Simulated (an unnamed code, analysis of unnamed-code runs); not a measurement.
# MgO (Fm-3m):V_O (F centre), energy along the line between two charge states (+1/0), part 2 of 2

Aim: the energy curves of two charge states of V_O (F centre) in MgO (Fm-3m) along the line between their structures, and what follows for transitions and capture. Model: a cell of 64 host atoms with 1 O taken out, both states relaxed beforehand.

unnamed code; plane-wave PAW DFT, PBEsol; two charge states of a defect supercell on the line between their minima, with what follows for optical transitions and capture.

So far. Step 4 (The curves put together): ΔQ = 1.025 amu½ Å, ΔR = 0.220 Å, so the mode's mass is 21.8 amu. Step 7 (The coupling): The largest couplings of the defect level to single states of the window: c1 (+2.83 eV) 0.30, c8 (+5.53 eV) 0.041, c2 (+4.44 eV) 1.3e-4, c3 (+4.44 eV) 1.3e-4, c7 (+5.48 eV) 2.9e-5.

## Step 8: Masses of the carriers

A charged centre draws or repels the carrier, by a factor that depends on its mass.

Contents of masses/input.yaml:

```yaml
crystal:
  lattice:
    - [0.0, 2.1072019, 2.1072019]
    - [2.1072019, 0.0, 2.1072019]
    - [2.1072019, 2.1072019, 0.0]
  atoms:
    - { symbol: Mg, position: [0.0, 0.0, 0.0] }
    - { symbol: O, position: [0.5, 0.5, 0.5] }
basis:
  ecutwfc: 420
  xc_grid: 2
hamiltonian:
  xc: pbesol
kpoints:
  mp_grid: { grid: [11, 11, 11] }
scf:
  occupations: { method: fixed }
  n_extra_bands: 6
  self_checks: high
output:
  eigenstates:
    kpoints:
      - [0.0, 0.0, 0.0]
      - [0.0, 0.01006115, 0.01006115]
      - [0.0, -0.01006115, -0.01006115]
      - [0.01006115, 0.0, 0.01006115]
      - [-0.01006115, 0.0, -0.01006115]
      - [0.01006115, 0.01006115, 0.0]
      - [-0.01006115, -0.01006115, 0.0]
      - [0.0, 0.0, 0.0]
      - [0.0, 0.01006115, 0.01006115]
      - [0.0, -0.01006115, -0.01006115]
      - [0.01006115, 0.0, 0.01006115]
      - [-0.01006115, 0.0, -0.01006115]
      - [0.01006115, 0.01006115, 0.0]
      - [-0.01006115, -0.01006115, 0.0]
checkpoint:
  read: "../edges.run"
```

The run is started by

```sh
$ dft run input.yaml --threads 4 --pin off --max-ram 7536MiB --backend cpu --events-out ev --progress --plain --runs-dir out
```

Run time: 0.39 s. Hardware: 4 threads of AMD EPYC 7B13 (Zen 3), shared host; peak memory 0.28 GiB; 0.87 s of CPU time.

Second differences of the edge levels at 0.03 Å⁻¹, averaged as inverse masses over directions and degenerate bands, give 0.34 mₑ for electrons and 0.84 mₑ for holes (no spin–orbit coupling). They enter the Sommerfeld factor and the thermal velocity alone.

## Step 9: Capture of an electron, charge +1 to 0

The curves, the energy released (gap less level) and the coupling give the rate of capture by emission of many phonons. The lines are broadened by 0.8 of the final state's quantum from a parabola through all points (the command fits its own curves, starred points included); the degeneracy counts equivalent final structures from the two point groups; the ions beyond the cell enter as one more mode, at the host's longitudinal optical energy from its linear-response run.

Contents of cc1.electron.yaml:

```yaml
curves:
  runs:
    initial: [cc1.qp1_M1.lm0.5.run, cc1.qp1_M1.lm0.25.run, cc1.qp1_M1.l0.run, cc1.qp1_M1.l0.25.run, cc1.qp1_M1.l0.5.run, cc1.qp1_M1.l0.75.run, cc1.qp1_M1.l1.run, cc1.qp1_M1.l1.25.run, cc1.qp1_M1.l1.5.run]
    final: [cc1.q0.lm0.5.run, cc1.q0.lm0.25.run, cc1.q0.l0.run, cc1.q0.l0.25.run, cc1.q0.l0.5.run, cc1.q0.l0.75.run, cc1.q0.l1.run, cc1.q0.l1.25.run, cc1.q0.l1.5.run]
    polar_host:
      electronic_epsilon: 3.25
      static_epsilon: 10.37
      phonon_energy: "85.8 meV"
energy_released: "2.268 eV"
coupling: 0.3
coupling_at: final
degeneracy: 1
carrier:
  effective_mass: 0.341
  charge_ratio: -1
  epsilon: 10.37
temperatures: [100, 150, 300, 500, 600, 700]
broadening: "44.0 meV"
```

The run is started by

```sh
$ dft capture-carriers cc1.electron.yaml
```

Run time: 0.55 s. Hardware: 4 threads.

The same call with one choice changed, at 300 K:

```tsv
change	C (cm³/s)	ratio to the first
none	6.55e-10	1
no polar mode of the host	1.59e-25	2.4e-16
a broadening of 1.2 phonon quanta	7.75e-10	1.2
2.668 eV released, off the level's value on purpose (wrong on purpose)	3.18e-12	0.0049
```

## Step 10: Capture of a hole, charge 0 to +1

The curves, the energy released (the level) and the coupling give the rate of capture by emission of many phonons. The lines are broadened by 0.8 of the final state's quantum from a parabola through all points (the command fits its own curves, starred points included); the degeneracy counts equivalent final structures from the two point groups; the ions beyond the cell enter as one more mode, at the host's longitudinal optical energy from its linear-response run.

Contents of cc1.hole.yaml:

```yaml
curves:
  runs:
    initial: [cc1.q0.lm0.5.run, cc1.q0.lm0.25.run, cc1.q0.l0.run, cc1.q0.l0.25.run, cc1.q0.l0.5.run, cc1.q0.l0.75.run, cc1.q0.l1.run, cc1.q0.l1.25.run, cc1.q0.l1.5.run]
    final: [cc1.qp1_M1.lm0.5.run, cc1.qp1_M1.lm0.25.run, cc1.qp1_M1.l0.run, cc1.qp1_M1.l0.25.run, cc1.qp1_M1.l0.5.run, cc1.qp1_M1.l0.75.run, cc1.qp1_M1.l1.run, cc1.qp1_M1.l1.25.run, cc1.qp1_M1.l1.5.run]
    polar_host:
      electronic_epsilon: 3.25
      static_epsilon: 10.37
      phonon_energy: "85.8 meV"
energy_released: "2.339 eV"
coupling: 1.42e-05
coupling_at: initial
degeneracy: 1
carrier:
  effective_mass: 0.839
  charge_ratio: 0
  epsilon: 10.37
temperatures: [150, 300, 350, 400, 500, 600]
broadening: "48.3 meV"
```

The run is started by

```sh
$ dft capture-carriers cc1.hole.yaml
```

Run time: 0.53 s. Hardware: 4 threads.

## Step 11: Summary of results

| Item | Value |
| --- | --- |
| level (plus 1/0) above the valence top | 2.34 eV |
| ΔQ | 1.03 amu½ Å |
| relaxation energy of charge plus 1 | 0.46 eV |
| relaxation energy of charge 0 | 0.39 eV |
| effective phonon of charge 0 | 55 meV |
| Huang–Rhys factor of charge 0 | 7.1 |
| vertical level, plus 1 to 0 | 3.17 eV above the valence top |
| vertical level, 0 to plus 1 | 1.40 eV above the valence top |
| coupling to the filled band states v2 v3 v4 | 1.4e-5 eV amu⁻½ Å⁻¹ |
| coupling to the empty band states c1 | 0.30 eV amu⁻½ Å⁻¹ |

**Reading.** A change of charge +1/0 moves the atoms by ΔQ = 1.03 amu½ Å and the cell's lattice takes up 0.46 eV (charge +1) and 0.39 eV (charge 0). From the lower to the upper state's minimum the largest moves are about 0.07 Å, by 6 Mg atoms, 2.1 Å from the defect's centre. From the cell's curves alone, an electron falling from the conduction bottom emits at 1.88 eV, and lifting it back takes 2.73 eV. For +1 to 0, the corrected one-particle levels (2.60 and 3.88 eV) miss the vertical level from total energies (3.17 eV) by up to 0.71 eV; PBEsol's curvature in the occupation and the error of the finite-size corrections both go into that miss. For 0 to +1, the corrected one-particle levels (2.28 and 0.70 eV) miss the vertical level from total energies (1.40 eV) by up to 0.88 eV; PBEsol's curvature in the occupation and the error of the finite-size corrections both go into that miss. With the corrections the emission is 1.44 eV, not 1.88: the difference comes from what the ions beyond the cell would take up later and the corrections and alignments at the two structures. The electron coefficient changes by a factor of 2.4e-16 with no polar mode of the host and 1.2 with a broadening of 1.2 phonon quanta. Capture of an electron releases 2.27 eV; the fitted curves don't cross (the host's polar mode, which takes up energy too, isn't in these curves), and C is 6.5e-10 cm³/s at 300 K: weak for a trap, but above radiative capture (about 1e-13 cm³/s). Along this line the defect level barely couples to the filled band states taken, so the printed hole coefficient (1.8e-19 cm³/s at 300 K) isn't taken as a result: other states of the band, or modes off this line, can couple more. The band states that the cell holds at the zone centre lie 0.58 eV farther apart than the gap, either because an edge doesn't fold onto this point or because the defect and the small cell push them apart; a coupling or rate may be that of a state off the edge. One coordinate stands for all modes. Where the curves cross high up or not at all, a rate falls steeply with the energy released, so the functional's gap error can move it by orders of magnitude. Ions beyond the cell can't answer the change of charge, so relaxation energies and S on the line, which come from uncorrected cell energies, are too small in ionic hosts, in small cells by a factor that can pass two. The runs told in this session's steps took 3.2 min of wall time together, on 4 threads. Limits: sampling at the zone centre alone can move energies of charged and open-shell states by tenths of an eV or more in cells of this size; the images are only 8.4 Å apart; PBEsol makes the gap too small and tends to spread out bound carriers.

[Logs are printed without paths, hosts, clocks, repeated set-up lines and the standing remarks that a program may print on its own settings, such as how far it seeks lower states.]

[Hosts, paths, dates, database ids (printed as entryN), source tags and the programs' standing remarks are cut or masked in the printed files.]

[For some hosts the program warned that the k-mesh of the response run may be too coarse for force constants and the static dielectric constant; such warnings are not shown here.]
